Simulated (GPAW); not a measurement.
# Core-hole calculation of the Si K edge in SiS2 (I-42d)

What does one-electron theory with a core hole give for the Si K edge of SiS2 (I-42d)?

Calculated with GPAW 26.7.0; X-ray absorption from dipole matrix elements to empty bands, plane-wave PAW LDA.

Most raw output is cut from this account.

**1. The structure**

It takes space group I-42d (No. 122, tetragonal). Conventional cell: a = 5.420 Å, b = 5.420 Å, c = 8.718 Å, α = 90.00°, β = 90.00°, γ = 90.00°. S has 2 Si at 2.13 Å nearest. Nearest to Si lie 4 S at 2.13 Å. Farther neighbours and most contacts between anions are not listed.

As a file:

```cif
data_structure
_symmetry_space_group_name_H-M 'P 1'
_symmetry_Int_Tables_number 1
_cell_length_a 5.8042
_cell_length_b 5.8042
_cell_length_c 5.8042
_cell_angle_alpha 124.333
_cell_angle_beta 124.333
_cell_angle_gamma 82.645
_cell_volume 128.05
loop_
_atom_site_label
_atom_site_type_symbol
_atom_site_fract_x
_atom_site_fract_y
_atom_site_fract_z
_atom_site_occupancy
S1 S 0.10220 0.62500 0.97720 1
S2 S 0.87500 0.89780 0.52280 1
S3 S 0.64780 0.12500 0.02280 1
S4 S 0.37500 0.35220 0.47720 1
Si5 Si 0.75000 0.25000 0.50000 1
Si6 Si 0.00000 0.00000 0.00000 1
```

**2. Ground state of the crystal**

The ground state comes first: it tells whether the system has a gap, which decides how the excited electron is treated.

scf.py

```python
import numpy as np
from ase import Atoms
from ase.parallel import parprint, paropen
from gpaw import GPAW, PW, FermiDirac, Mixer, MixerDif, setup_paths
from gpaw.test import gen
setup_paths.insert(0, '.')
gen('Si', name='nch1s', xcname='LDA', corehole=(1, 0, 0), write_xml=True)
from gpaw.mpi import world
world.barrier()

atoms = Atoms('S4Si2',
    cell=[[-2.71, 2.71, 4.359],
     [2.71, -2.71, 4.359],
     [2.71, 2.71, -4.359]],
    scaled_positions=[[0.1022, 0.625, 0.9772],
     [0.875, 0.8978, 0.5228],
     [0.6478, 0.125, 0.0228],
     [0.375, 0.3522, 0.4772],
     [0.75, 0.25, 0.5],
     [0, 0, 0]],
    pbc=True)
atoms.calc = calc = GPAW(legacy_gpaw=True, mode=PW(430, force_complex_dtype=True), xc='LDA', setups={4: 'nch1s'},
    kpts={'size': (5, 5, 5), 'gamma': True}, occupations=FermiDirac(0.05),
    charge=0, mixer=Mixer(0.1, 5, 50), maxiter=150,
    convergence={'density': 0.0001, 'eigenstates': 1e-6}, txt='scf.txt')
energy = atoms.get_potential_energy() + calc.get_reference_energy()
ef = calc.get_fermi_level()
out = dict(energy=energy, fermi=ef, forces=atoms.get_forces().tolist())
parprint(f'all-electron energy {energy:.4f} eV, Fermi level {ef:.4f} eV')
ev = np.array([[calc.get_eigenvalues(k, s) for k in range(len(calc.get_ibz_k_points()))] for s in range(calc.get_number_of_spins())])
out['homo'], out['lumo'], out['counts'] = ev[ev < ef].max(), ev[ev > ef].min(), sorted(set((ev < ef).sum((0, 2)).tolist()))
out['filled'] = (ev[:, 0] < ef).sum(1).tolist()
import json
with paropen('out.json', 'w') as f:
    json.dump(out, f)
```

Run with:

```bash
$ OMP_NUM_THREADS=1 mpirun -n 2 gpaw python scf.py
```

Elapsed: 13 s, on 2 MPI ranks of Arm Neoverse V2, shared host; peak memory 0.21 GiB.

The mesh shows a gap of 2.85 eV, so the hole is first treated in a charged cell, without the excited electron.

**3. Reference energy of the cell**

The photon energy needs a difference of total energies, so the cell and mesh of the coming hole run are first run without a hole.

This run holds the same structure in another cell (a 5.804 → 5.420 Å, b 5.804 → 5.420 Å, α 124.3 → 117.8°, β 124.3 → 62.2°, γ 82.6 → 90.0°).

scf.py: that of step 2 with these lines changed.

```diff
@@ -11,10 +11,10 @@
 atoms = Atoms('S4Si2',
-    cell=[[-2.71, 2.71, 4.359],
-     [2.71, -2.71, 4.359],
-     [2.71, 2.71, -4.359]],
-    scaled_positions=[[0.1022, 0.625, 0.9772],
-     [0.875, 0.8978, 0.5228],
-     [0.6478, 0.125, 0.0228],
-     [0.375, 0.3522, 0.4772],
-     [0.75, 0.25, 0.5],
+    cell=[[0, -5.42, 0],
+     [-5.42, 0, 0],
+     [2.71, -2.71, -4.359]],
+    scaled_positions=[[0.6478, 0.375, 0.25],
+     [0.375, 0.1022, 0.75],
+     [0.1022, 0.875, 0.25],
+     [0.875, 0.6478, 0.75],
+     [0.75, 0.75, 0.5],
      [0, 0, 0]],
@@ -22,3 +22,3 @@
 atoms.calc = calc = GPAW(legacy_gpaw=True, mode=PW(430, force_complex_dtype=True), xc='LDA', setups={4: 'nch1s'},
-    kpts={'size': (5, 5, 5), 'gamma': True}, occupations=FermiDirac(0.05),
+    kpts={'size': (4, 4, 4), 'gamma': True}, occupations=FermiDirac(0.02),
     charge=0, mixer=Mixer(0.1, 5, 50), maxiter=150,
```

Run time: 9.5 s. Hardware: 2 MPI ranks; peak memory 0.2 GiB.

Reference energy: -59050.092 eV with the cores included.

**4. Spectrum with FCH, Si atom 5**

The holes are 5.4 Å apart. In GPAW the data set carries the hole's charge, so charge=0 means a charged cell and charge=-1 a neutral one. The excited electron is left out and a uniform background balances the charge. After the field has converged, empty bands are computed with the density fixed and the dipole matrix elements are summed.

The absorber has 4 S at 2.13 Å (distorted tetrahedral, site symmetry -4).

xas.py

```python
import numpy as np
from ase import Atoms
from ase.parallel import parprint, paropen
from gpaw import GPAW, PW, FermiDirac, Mixer, MixerDif, setup_paths
from gpaw.test import gen
setup_paths.insert(0, '.')
gen('Si', name='fch1s', xcname='LDA', corehole=(1, 0, 1), write_xml=True)
from gpaw.mpi import world
world.barrier()

atoms = Atoms('S4Si2',
    cell=[[0, -5.42, 0],
     [-5.42, 0, 0],
     [2.71, -2.71, -4.359]],
    scaled_positions=[[0.6478, 0.375, 0.25],
     [0.375, 0.1022, 0.75],
     [0.1022, 0.875, 0.25],
     [0.875, 0.6478, 0.75],
     [0.75, 0.75, 0.5],
     [0, 0, 0]],
    pbc=True)
atoms.calc = calc = GPAW(legacy_gpaw=True, mode=PW(430, force_complex_dtype=True), xc='LDA', setups={4: 'fch1s'},
    kpts={'size': (4, 4, 4), 'gamma': True}, occupations=FermiDirac(0.02),
    charge=0, mixer=Mixer(0.1, 5, 50), maxiter=150,
    convergence={'density': 0.0001, 'eigenstates': 1e-6}, txt='scf.txt')
energy = atoms.get_potential_energy() + calc.get_reference_energy()
ef = calc.get_fermi_level()
out = dict(energy=energy, fermi=ef, forces=atoms.get_forces().tolist())
parprint(f'all-electron energy {energy:.4f} eV, Fermi level {ef:.4f} eV')
ev = np.array([[calc.get_eigenvalues(k, s) for k in range(len(calc.get_ibz_k_points()))] for s in range(calc.get_number_of_spins())])
out['homo'], out['lumo'], out['counts'] = ev[ev < ef].max(), ev[ev > ef].min(), sorted(set((ev < ef).sum((0, 2)).tolist()))
out['filled'] = (ev[:, 0] < ef).sum(1).tolist()

from ase.units import Ha
from gpaw.xas import dipole_matrix_elements
nb = int(calc.get_number_of_electrons() / 2) + 79
top, nb = nb, nb + 8 + nb // 12
nscf = calc.fixed_density(kpts={'size': (5, 5, 5), 'gamma': True}, nbands=nb,
    convergence={'bands': top, 'eigenstates': 1e-5}, maxiter=60, txt='nscf.txt')
cell = atoms.cell.array
ops = [cell.T @ U.T @ np.linalg.inv(cell.T) for U in nscf.wfs.kd.symmetry.op_scc]
filled = [16]  # bands filled in the ground state, by spin
E = np.arange(-6, 34, 0.1)
fwhm = np.interp(E, [4, 25], [0.9, 3.5])
Y, X, zero, highest = 0, 0, 1e9, 1e9
for spin in range(nscf.get_number_of_spins()):
    wfs = nscf.wfs
    A = dipole_matrix_elements(wfs.setups[4])
    eps = np.zeros((wfs.kd.nibzkpts, nb))
    d = np.zeros((3, A.shape[1], wfs.kd.nibzkpts, nb), complex)
    for kpt in wfs.kpt_u:
        if kpt.s == spin and 4 in kpt.P_ani:
            eps[kpt.k] = kpt.eps_n * Ha
            d[:, :, kpt.k] = (kpt.weight * wfs.nspins / 2) ** 0.5 * np.inner(A, kpt.P_ani[4])
    world.sum(eps)
    world.sum(d)
    T = np.einsum('amkn,bmkn->abkn', d, d.conj()).real
    T = sum(np.einsum('ai,ijkn,bj->abkn', R, T, R) for R in ops) / len(ops)
    empty = np.ones_like(eps, bool) & (np.arange(nb) >= filled[spin])
    zero, highest = min(zero, eps[empty].min()), min(highest, eps[:, top - 1].min())
    lines = [(eps, T, empty)] if spin == 0 else lines + [(eps, T, empty)]
for eps, T, empty in lines:
    f = np.einsum('aakn->akn', T).reshape(3, -1)
    x = eps.ravel() - zero
    w = np.interp(x, E, fwhm) / 2.35482
    g = np.exp(-0.5 * ((E[:, None] - x) / w) ** 2) / (w * (2 * np.pi) ** 0.5)
    Y = Y + (f * empty.ravel()) @ g.T
    X = X + (f * ~empty.ravel()) @ g.T
out.update(E=E.round(2).tolist(), xas=Y.tolist(), xes=X.tolist(), zero=zero, valid=highest - zero, nk=len(eps), nb=nb)
for i in range(0, len(E), 10):
    parprint(f'{E[i]:7.2f}', *(f'{v:10.3e}' for v in Y[:, i]))
import json
with paropen('out.json', 'w') as f:
    json.dump(out, f)
```

Run with:

```bash
$ OMP_NUM_THREADS=1 mpirun -n 2 gpaw python xas.py
```

Run time: 64 s. Hardware: 2 MPI ranks; peak memory 0.29 GiB; 2.1 min of CPU time.

The Si K spectrum, Si atom 5, full core hole (charged cell) (energy from the lowest empty level; intensity scaled to a mean of 1 over the first 20 eV; polarised curves are means over the symmetry-equivalent atoms):

```tsv
E (eV)	isotropic	ε ⊥ c	ε ∥ c
-2.0	0.00	0.00	0.00
-1.0	0.00	0.00	0.00
0.0	0.19	0.14	0.28
1.0	2.24	2.06	2.58
2.0	3.61	3.46	3.90
3.0	1.28	1.28	1.28
4.0	1.09	1.12	1.01
5.0	0.89	1.18	0.32
6.0	0.50	0.60	0.32
7.0	0.59	0.69	0.39
8.0	0.74	0.83	0.57
9.0	0.80	0.80	0.80
10.0	0.82	0.81	0.83
11.0	0.82	0.80	0.87
12.0	0.82	0.74	0.99
13.0	0.81	0.71	1.03
14.0	0.76	0.71	0.85
15.0	0.73	0.77	0.65
16.0	0.74	0.82	0.59
17.0	0.75	0.80	0.64
18.0	0.72	0.73	0.72
19.0	0.74	0.71	0.79
20.0	0.76	0.74	0.80
21.0	0.76	0.76	0.75
22.0	0.73	0.76	0.68
23.0	0.69	0.73	0.59
24.0	0.65	0.71	0.53
25.0	0.63	0.69	0.51
26.0	0.62	0.67	0.52
27.0	0.59	0.62	0.53
28.0	0.56	0.56	0.55
29.0	0.54	0.52	0.59
30.0	0.55	0.51	0.64
```

Main maxima below 24 eV (height): 1.7 eV (4.09) and 12.4 eV (0.82). A K edge sees empty p states on the absorber.

The hole costs E(hole) − E(ground) = 1840.69 eV, and the lowest empty level of the hole cell on the spectrum's mesh lies at 5.19 eV, which puts the zero at 1845.88 eV. One term is added: -14.86 eV, since the hole is spin-paired here and a spin-polarised one costs that much less in the free atom (computed apart). The photon energy is then 1831.02 eV. The tabulated edge of the element is 1839 eV. The functional and the charged cell's background leave an error in such absolute values: in the free atom LDA prices this hole 7.8 eV below PBE (computed apart), and PBE is itself good to a few eV.

**5. Spectrum with HCH, Si atom 5**

The holes are 5.4 Å apart. The data set carries half a charge, which charge=0 leaves uncompensated but for the background. Half a hole is Slater's transition state, a compromise that weakens the attraction. After the field has converged, empty bands are computed with the density fixed and the dipole matrix elements are summed.

Changed against the first core-hole run: core hole from full to half.

xas.py: that of step 4 with these lines changed.

```diff
@@ -6,3 +6,3 @@
 setup_paths.insert(0, '.')
-gen('Si', name='fch1s', xcname='LDA', corehole=(1, 0, 1), write_xml=True)
+gen('Si', name='hch1s', xcname='LDA', corehole=(1, 0, 0.5), write_xml=True)
 from gpaw.mpi import world
@@ -21,3 +21,3 @@
     pbc=True)
-atoms.calc = calc = GPAW(legacy_gpaw=True, mode=PW(430, force_complex_dtype=True), xc='LDA', setups={4: 'fch1s'},
+atoms.calc = calc = GPAW(legacy_gpaw=True, mode=PW(430, force_complex_dtype=True), xc='LDA', setups={4: 'hch1s'},
     kpts={'size': (4, 4, 4), 'gamma': True}, occupations=FermiDirac(0.02),
```

Run time: 64 s. Hardware: 2 MPI ranks; peak memory 0.29 GiB; 2.1 min of CPU time.

```tsv
E (eV)	first run	this run
-2.0	0.00	0.00
-1.0	0.00	0.00
0.0	0.19	0.24
1.0	2.24	1.82
2.0	3.61	2.61
3.0	1.28	1.71
4.0	1.09	1.23
5.0	0.89	0.83
6.0	0.50	0.60
7.0	0.59	0.69
8.0	0.74	0.80
9.0	0.80	0.84
10.0	0.82	0.86
11.0	0.82	0.87
12.0	0.82	0.88
13.0	0.81	0.86
14.0	0.76	0.80
15.0	0.73	0.78
16.0	0.74	0.81
17.0	0.75	0.80
18.0	0.72	0.78
19.0	0.74	0.80
20.0	0.76	0.82
21.0	0.76	0.81
22.0	0.73	0.79
23.0	0.69	0.74
24.0	0.65	0.70
25.0	0.63	0.69
26.0	0.62	0.68
27.0	0.59	0.65
28.0	0.56	0.62
29.0	0.54	0.61
30.0	0.55	0.62
```

Against the first run the r.m.s. difference is 23 %. The highest intensity below 16 eV goes from 1.7 eV (4.09) to 1.8 eV (2.74).

**6. What came out**

```yaml
absorber_and_edge: Si K, atom 5 of the ground-state input (counted from 1)
surroundings: 4 S at 2.13 Å (distorted tetrahedral, site symmetry -4)
highest_intensity_below_16_ev: 1.7 eV above the zero, height 4.09
photon_energy_of_the_zero_with_the_added_terms: 1831.0 eV (raw 1845.9 eV; LDA puts this hole about 8 eV below PBE, itself good to a few eV)
```

In words: The Si K edge of atom 5, with 4 S at 2.13 Å (distorted tetrahedral, site symmetry -4), has its highest intensity of the first 16 eV at 1.7 eV above the zero, near 1833 eV in photon energy (LDA puts this hole about 8 eV below PBE, itself good to a few eV), 4.1 times the mean level of the first 20 eV (Gaussian full width 0.9 eV up to 4 eV, rising linearly to 3.5 eV at 25 eV). Changing the core hole from full to half alters the shape by 23 % r.m.s., a modest effect on the whole. At the Si K edge of atom 5 polarisation matters most near 4.6 eV, where the curves differ by 1.0 on this scale. The holes are only 5.4 Å apart, so the shape is probably not converged with cell size; no larger cell was run here. The mesh is coarse (0.29 Å⁻¹ between points), so small maxima may be mesh ripples. The structure is a published determination, not relaxed.

[Logs are printed without paths, hosts, clocks, repeated set-up lines and the standing remarks that a program may print on its own settings, such as how far it seeks lower states.]

[Hosts, paths, dates, database ids (printed as entryN), source tags and the programs' standing remarks are cut or masked in the printed files.]

[Lists of maxima count a maximum above −3 eV only where it reaches 4 % of the highest in the window and stands out from its surroundings by 2 % of it (1.5 % where it reaches 55 %); shoulders and weaker maxima are passed over, and of the rest the first, up to two pre-edge ones and the few strongest are named.]
